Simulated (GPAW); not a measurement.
# Ti2CCl2: what the settings do to the optical spectrum, part 2 of 2

How far do the settings move the optical read-outs of Ti2CCl2?

GPAW 26.7.0; DFT, RPBE, plane-wave PAW (GPAW data sets), scalar-relativistic, RPA, optical limit.

So far. Step 6 (Fewer bands): The Im ε (base run) has a distinct peak at 4.89 eV.  Step 7 (Carrier damping, 0.01 eV): The Im ε (base run) has a distinct peak at 4.89 eV. 

### 8. Coarser mesh, 6×6×6

A change of the response mesh tests the sum over the zone.

This step: DFT, RPBE, plane-wave PAW (GPAW data sets), scalar-relativistic, bands at fixed density (GPAW 26.7.0).

The input, nscf.py:

```python
from ase.dft.bandgap import bandgap
from gpaw import GPAW, FermiDirac

calc = GPAW('gs.gpw').fixed_density(kpts={'size': (6, 6, 6), 'gamma': True}, nbands=56, convergence={'bands': 50},
                                    occupations=FermiDirac(0.05), txt='nscf.txt')
print('gap (eV)', bandgap(calc, output=None)[0])
print('direct gap (eV)', bandgap(calc, direct=True, output=None)[0])
print('top band over the Fermi level (eV)', min(calc.get_eigenvalues(kpt=k)[49] for k in range(len(calc.get_ibz_k_points()))) - calc.get_fermi_level())
calc.write('full.gpw', mode='all')
```

The run is started by

```
$ OMP_NUM_THREADS=1 python nscf.py
```

Numbers of over 12 decimals in the logs are rounded to 6 here.

What it wrote:

```text
Diagonalizing LCAO Hamiltonian
Converting LCAO to pw mode
convergence criteria:
- Maximum integral of absolute [eigenst]ate change: 4e-08 eV^2 / valence electron
maximum number of iterations: 150

SCF iterations
|iter     |      energy | eigst |  dens |
|iter:   1||             | +2.83 |       |
|iter:   2||             | +1.82 |       |
|iter:   3||             | +0.76 |       |
[...]
|iter:  11||             | -6.38 |       |
|iter:  12||             | -7.09 |       |
|iter:  13||             | -7.58c|       |
SCF steps: 13
  __  _  _
 | _ |_)|_||  |
 |__||  | ||/\| - 26.7.0

Versions:
  Python: 3.12.14
  ASE:    3.29.0
  Numpy:  2.5.5
  Scipy:  1.18.1
  Libxc:  7.0.0

Input parameters:
  mode=PW(ecut=500.0),
  convergence={'bands': 50},
  gpts=array([18, 18, 48]),
  kpts=MonkhorstPack(size=(6, 6, 6), gamma=True),
  maxiter=150,
  nbands=56,
  occupations=Occupations(name='fermi-dirac', width=0.05, fixmagmom=False),
  parallel={},
  xc=XC(name='RPBE')

--- standard output ---
gap (eV) 0.0
direct gap (eV) 0.0
top band over the Fermi level (eV) 17.844058
```

Wall time 77 s (1 thread of Arm Neoverse V2, shared host); peak memory 0.26 GiB.

### 9. Dielectric function on the coarser mesh, 6×6×6

The spectrum is a sum over the zone, so the mesh is the first thing to converge.

This step: DFT, RPBE, plane-wave PAW (GPAW data sets), scalar-relativistic, RPA, optical limit (GPAW 26.7.0).

The input, df.py:

```python
from gpaw.response.df import DielectricFunction

df = DielectricFunction('full.gpw', frequencies={'type': 'nonlinear', 'domega0': 0.03, 'omega2': 8},
                        ecut=80,
                        eta=0.1,
                        nbands=50,
                        rate=0.03,
                        txt='df.txt')
for direction in ['x']:
    df.get_dielectric_function(xc='RPA', direction=direction, filename=f'df_{direction}.csv')
```

The run is started by

```
$ OMP_NUM_THREADS=1 python df.py
```

What it wrote:

```text
Using integrator: PointIntegrator
NonLinearFrequencyDescriptor(from 0.000 to 78.754 eV, 518 points)
Nonperiodic BCs:  [False False False]
Using integrator: PointIntegrator
NonLinearFrequencyDescriptor(from 0.000 to 78.754 eV, 518 points)
Nonperiodic BCs:  [False False False]
Using integrator: PointIntegrator

Calculating chi0 body with:
    Ground state adapter containing:
    Number of spins: 1
    Number of kpoints: 216
    Number of irreducible kpoints: 34
    Number of completely occupied states: 20
    Number of partially occupied states: 23

[...]
Integral kind: spectral function wings

Calculating drude chi0 with:
    Number of frequency points:518
    Plasma frequency decay rate: 0.03 eV

    Ground state adapter containing:
    Number of spins: 1
    Number of kpoints: 216
    Number of irreducible kpoints: 34
    Number of completely occupied states: 20
    Number of partially occupied states: 23

Symmetries of q_c:
    Direct symmetries (Uq -> q): 12
    Indirect symmetries (TUq -> q): 0
In total 12 allowed symmetries.

34 groups of equivalent kpoints. 84.259259% reduction.

Integral kind: intraband
Plasma frequency:
[[0.32+0.j 0.  +0.j 0.  -0.j]
 [0.  +0.j 0.32+0.j 0.  +0.j]
 [0.  -0.j 0.  +0.j 0.02-0.j]]
```

Run time: 20 s. Hardware: 1 thread; peak memory 0.75 GiB.

The sum runs over mesh points 0.37 Å⁻¹ apart with no interpolation, so peaks are partly noise of the mesh, and the Drude plasma energy, a sum over the Fermi surface, isn't converged.

The Im ε has structure finer than the step of the table below, so its rows give means over 0.5 eV, whole bins alone (the curve runs from 0.305 to 17.8 eV). Peaks (eV: height): base run 4.89: 10.7; dielectric function on the coarser mesh, 6×6×6 0.49: 110.

The runs together. Table of Im ε by photon energy; means over each step:

```
photon energy (eV)  base run  dielectric function on the coarser mesh, 6×6×6
               1.0      12.8                                            7.07
               1.5      3.98                                            3.11
               2.0      2.88                                            2.25
               2.5      2.67                                            3.18
               3.0      2.20                                            1.34
               3.5      2.18                                            2.45
               4.0      3.14                                            3.25
               4.5      7.08                                            6.98
               5.0      8.99                                            9.14
               5.5      5.45                                            5.34
               6.0      5.25                                            5.17
               6.5      3.63                                            3.63
               7.0      3.27                                            3.03
               7.5      4.46                                            4.79
               8.0      2.57                                            2.50
               8.5      1.94                                            1.97
               9.0      2.32                                            2.17
               9.5      1.75                                            1.72
              10.0      1.89                                            2.25
              10.5      2.80                                            2.84
              11.0      2.96                                            2.75
              11.5      2.64                                            3.00
              12.0      3.25                                            2.29
              12.5      2.15                                            1.99
              13.0      2.03                                            2.37
              13.5      1.62                                            1.93
              14.0      1.59                                            1.70
              14.5      1.76                                            1.98
              15.0      1.58                                            1.43
              15.5      1.59                                            1.63
              16.0      1.50                                            1.43
              16.5      1.33                                            1.25
              17.0      1.27                                            1.19
              17.5      1.13                                            1.11
```

### 10. Results

**Reading.** The carriers' damping of 0.03 eV is typed, not computed; it shapes the response at the lowest energies. The run has no spin polarisation; magnetic order or correlation, untested here, could change the spectrum. The curves end at 18 eV, about where the summed bands run out. In this version of GPAW the matrix elements of the optical limit are incomplete, which can lower ε − 1 by up to a tenth where first-row anions or d states rule, and shift it by more in d metals. GPAW's carrier term has the form −ωp²/(ω + i·rate)², which damps like twice the rate and fails at low energy, so the curves leave the lowest energies out. In the base run the sum runs over mesh points 0.19 Å⁻¹ apart with no interpolation, so peaks are partly noise of the mesh, and the Drude plasma energy, a sum over the Fermi surface, isn't converged.

[Machine, clock and banner lines and Python warnings are left out of the logs.]

[Logs are printed without paths, hosts, clocks, repeated set-up lines and the standing remarks that a program may print on its own settings, such as how far it seeks lower states.]

[Hosts, paths, dates, database ids (printed as entryN), source tags and the programs' standing remarks are cut or masked in the printed files.]
